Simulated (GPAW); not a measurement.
# Near-edge structure at the F K edge of KMgF3 (Pm-3m), part 2 of 2

Aim: the near-edge shape at the F K edge of KMgF3 (Pm-3m), and what the core hole does to it.

GPAW 26.7.0; X-ray absorption from dipole matrix elements to empty bands, plane-wave PAW PBE.

So far. Step 5 (Spectrum with FCH, F atom 3): The hole costs E(hole) − E(ground) = 688.86 eV, and the lowest empty level of the hole cell on the spectrum's mesh lies at 7.60 eV, which puts the zero at 696.46 eV. One term is added: -9.97 eV, since the hole is spin-paired here and a spin-polarised one costs that much less in the free atom (computed apart). The photon energy is then 686.49 eV. The functional and the charged cell's background leave an error of a few eV in such absolute values.

**7. Spectrum with HCH, F atom 3 (continued)**

| E (eV) | first run | this run |
| --- | --- | --- |
| -2.0 | 0.00 | 0.00 |
| -1.0 | 0.00 | 0.00 |
| 0.0 | 0.01 | 0.01 |
| 1.0 | 0.04 | 0.07 |
| 2.0 | 0.56 | 0.35 |
| 3.0 | 2.93 | 1.48 |
| 4.0 | 2.40 | 2.16 |
| 5.0 | 1.58 | 2.08 |
| 6.0 | 1.16 | 1.18 |
| 7.0 | 1.62 | 1.47 |
| 8.0 | 1.44 | 2.05 |
| 9.0 | 0.87 | 1.53 |
| 10.0 | 0.80 | 1.09 |
| 11.0 | 0.50 | 0.63 |
| 12.0 | 0.35 | 0.47 |
| 13.0 | 0.34 | 0.40 |
| 14.0 | 0.40 | 0.40 |
| 15.0 | 0.57 | 0.53 |
| 16.0 | 0.82 | 0.79 |
| 17.0 | 1.03 | 0.99 |
| 18.0 | 1.08 | 1.01 |
| 19.0 | 0.99 | 0.90 |
| 20.0 | 0.92 | 0.82 |
| 21.0 | 0.99 | 0.89 |
| 22.0 | 1.08 | 1.03 |
| 23.0 | 1.04 | 1.06 |
| 24.0 | 0.92 | 0.98 |
| 25.0 | 0.85 | 0.91 |
| 26.0 | 0.82 | 0.87 |
| 27.0 | 0.80 | 0.83 |
| 28.0 | 0.78 | 0.78 |
| 29.0 | 0.79 | 0.77 |

Against the first run the r.m.s. difference is 32 %. The highest intensity below 16 eV goes from 3.4 eV (3.50) to 3.7 eV (2.27).

**8. Spectrum with FCH, F atom 3**

This attempt departs from the first core-hole run: smearing (eV) to 1.5.

Contents of xas.py:

```python
import numpy as np
from ase import Atoms
from ase.parallel import parprint, paropen
from gpaw import GPAW, PW, FermiDirac, Mixer, MixerDif, setup_paths
from gpaw.test import gen
setup_paths.insert(0, '.')
gen('F', name='fch1s', xcname='PBE', corehole=(1, 0, 1), write_xml=True)
from gpaw.mpi import world
world.barrier()

atoms = Atoms('K4Mg4F12',
    cell=[[3.9859, 3.9859, 3.9859],
     [-3.9859, 3.9859, -3.9859],
     [-3.9859, -3.9859, 3.9859]],
    scaled_positions=[[0.5, 0, 0],
     [0.5, 0.5, 0.5],
     [0, 0, 0.5],
     [0, 0.5, 0],
     [0, 0, 0],
     [0, 0.5, 0.5],
     [0.5, 0, 0.5],
     [0.5, 0.5, 0],
     [0.25, 0, 0.25],
     [0.25, 0.5, 0.75],
     [0.75, 0, 0.75],
     [0.75, 0.5, 0.25],
     [0.25, 0.25, 0],
     [0.25, 0.75, 0.5],
     [0.75, 0.25, 0.5],
     [0.75, 0.75, 0],
     [0, 0.75, 0.75],
     [0, 0.25, 0.25],
     [0.5, 0.75, 0.25],
     [0.5, 0.25, 0.75]],
    pbc=True)
atoms.calc = calc = GPAW(legacy_gpaw=True, mode=PW(500), xc='PBE', setups={8: 'fch1s'},
    kpts={'size': (3, 3, 3), 'gamma': True}, occupations=FermiDirac(1.5),
    charge=0, mixer=Mixer(0.1, 5, 50), maxiter=150,
    convergence={'density': 0.0001}, txt='scf.txt')
energy = atoms.get_potential_energy() + calc.get_reference_energy()
ef = calc.get_fermi_level()
out = dict(energy=energy, fermi=ef, forces=atoms.get_forces().tolist())
parprint(f'all-electron energy {energy:.4f} eV, Fermi level {ef:.4f} eV')
ev = np.array([[calc.get_eigenvalues(k, s) for k in range(len(calc.get_ibz_k_points()))] for s in range(calc.get_number_of_spins())])
out['homo'], out['lumo'], out['counts'] = ev[ev < ef].max(), ev[ev > ef].min(), sorted(set((ev < ef).sum((0, 2)).tolist()))
out['filled'] = (ev[:, 0] < ef).sum(1).tolist()

from ase.units import Ha
from gpaw.xas import dipole_matrix_elements
nb = int(calc.get_number_of_electrons() / 2) + 153
top, nb = nb, nb + 8 + nb // 12
nscf = calc.fixed_density(kpts={'size': (3, 3, 3), 'gamma': True}, nbands=nb,
    convergence={'bands': top, 'eigenstates': 1e-5}, maxiter=60, txt='nscf.txt')
cell = atoms.cell.array
ops = [cell.T @ U.T @ np.linalg.inv(cell.T) for U in nscf.wfs.kd.symmetry.op_scc]
filled = [80]  # bands filled in the ground state, by spin
E = np.arange(-6, 34, 0.1)
fwhm = np.interp(E, [4, 25], [0.9, 3.5])
Y, X, zero, highest = 0, 0, 1e9, 1e9
for spin in range(nscf.get_number_of_spins()):
    wfs = nscf.wfs
    A = dipole_matrix_elements(wfs.setups[8])
    eps = np.zeros((wfs.kd.nibzkpts, nb))
    d = np.zeros((3, A.shape[1], wfs.kd.nibzkpts, nb), complex)
    for kpt in wfs.kpt_u:
        if kpt.s == spin and 8 in kpt.P_ani:
            eps[kpt.k] = kpt.eps_n * Ha
            d[:, :, kpt.k] = (kpt.weight * wfs.nspins / 2) ** 0.5 * np.inner(A, kpt.P_ani[8])
    world.sum(eps)
    world.sum(d)
    T = np.einsum('amkn,bmkn->abkn', d, d.conj()).real
    T = sum(np.einsum('ai,ijkn,bj->abkn', R, T, R) for R in ops) / len(ops)
    empty = np.ones_like(eps, bool) & (np.arange(nb) >= filled[spin])
    zero, highest = min(zero, eps[empty].min()), min(highest, eps[:, top - 1].min())
    lines = [(eps, T, empty)] if spin == 0 else lines + [(eps, T, empty)]
for eps, T, empty in lines:
    f = np.einsum('aakn->akn', T).reshape(3, -1)
    x = eps.ravel() - zero
    w = np.interp(x, E, fwhm) / 2.35482
    g = np.exp(-0.5 * ((E[:, None] - x) / w) ** 2) / (w * (2 * np.pi) ** 0.5)
    Y = Y + (f * empty.ravel()) @ g.T
    X = X + (f * ~empty.ravel()) @ g.T
out.update(E=E.round(2).tolist(), xas=Y.tolist(), xes=X.tolist(), zero=zero, valid=highest - zero, nk=len(eps), nb=nb)
for i in range(0, len(E), 10):
    parprint(f'{E[i]:7.2f}', *(f'{v:10.3e}' for v in Y[:, i]))
import json
with paropen('out.json', 'w') as f:
    json.dump(out, f)
```

Launch:

```console
OMP_NUM_THREADS=1 mpirun -n 4 gpaw python xas.py
```

Elapsed: 5 min, on 4 MPI ranks of Arm Neoverse V2, shared host; peak memory 0.26 GiB.

The run stopped without converging, so none of its numbers is a property of the system.

The fault put into the input: the smearing is far too wide.

The first core-hole run, which has the sound setting, is the one that is kept.

**9. What the core hole does**

Both curves are counted from their own zero, so only the shift of weight within the empty states shows.

```
E (eV)  no hole   FCH
  -2.0     0.00  0.00
  -1.0     0.00  0.00
   0.0     0.01  0.01
   1.0     0.08  0.04
   2.0     0.31  0.56
   3.0     0.84  2.93
   4.0     1.45  2.40
   5.0     2.04  1.58
   6.0     1.42  1.16
   7.0     1.23  1.62
   8.0     1.74  1.44
   9.0     2.24  0.87
  10.0     1.72  0.80
  11.0     0.91  0.50
  12.0     0.66  0.35
  13.0     0.52  0.34
  14.0     0.43  0.40
  15.0     0.48  0.57
  16.0     0.72  0.82
  17.0     0.95  1.03
  18.0     0.99  1.08
  19.0     0.87  0.99
  20.0     0.75  0.92
  21.0     0.77  0.99
  22.0     0.88  1.08
  23.0     0.97  1.04
  24.0     0.99  0.92
  25.0     0.95  0.85
  26.0     0.92  0.82
  27.0     0.88  0.80
  28.0     0.81  0.78
  29.0     0.77  0.79
  30.0     0.78  0.85
```

With each curve scaled to its own mean, the area from −2 to 6 eV with the hole is 8.1 against 5.5, and the centre of weight from −1 to 20 eV moves by -0.8 eV: the hole pulls the absorber's empty states down.

**10. Results**

```json
{"absorber and edge": "F K, atom 3 of the ground-state input (counted from 1)", "surroundings": "2 Mg at 1.99 Å (linear, site symmetry 4/mmm)", "highest intensity below 16 eV": "3.4 eV above the zero, height 3.50", "photon energy of the zero, with the added terms": "686.5 eV (raw 696.5 eV; uncertain by a few eV)"}
```

The F K edge of atom 3, with 2 Mg at 1.99 Å (linear, site symmetry 4/mmm), has its highest intensity of the first 16 eV at 3.4 eV above the zero, near 690 eV in photon energy (uncertain by a few eV), 3.5 times the mean level of the first 20 eV (Gaussian full width 0.9 eV up to 4 eV, rising linearly to 3.5 eV at 25 eV). With each curve scaled to its own mean, the area from −2 to 6 eV with the hole is 8.1 against 5.5, and the centre of weight from −1 to 20 eV moves by -0.8 eV: the hole pulls the absorber's empty states down. Changing the core hole to XCH alters the shape by 7 % r.m.s., so the result is insensitive to this choice. Changing the core hole from full to half alters the shape by 32 % r.m.s., so the choice matters here. The mesh is coarse (0.28 Å⁻¹ between points), so small maxima may be mesh ripples. The structure is a published determination, not relaxed.

[Logs are printed without paths, hosts, clocks, repeated set-up lines and the standing remarks that a program may print on its own settings, such as how far it seeks lower states.]

[Hosts, paths, dates, database ids (printed as entryN), source tags and the programs' standing remarks are cut or masked in the printed files.]

[Lists of maxima count a maximum above −3 eV only where it reaches 4 % of the highest in the window and stands out from its surroundings by 2 % of it (1.5 % where it reaches 55 %); shoulders and weaker maxima are passed over, and of the rest the first, up to two pre-edge ones and the few strongest are named.]
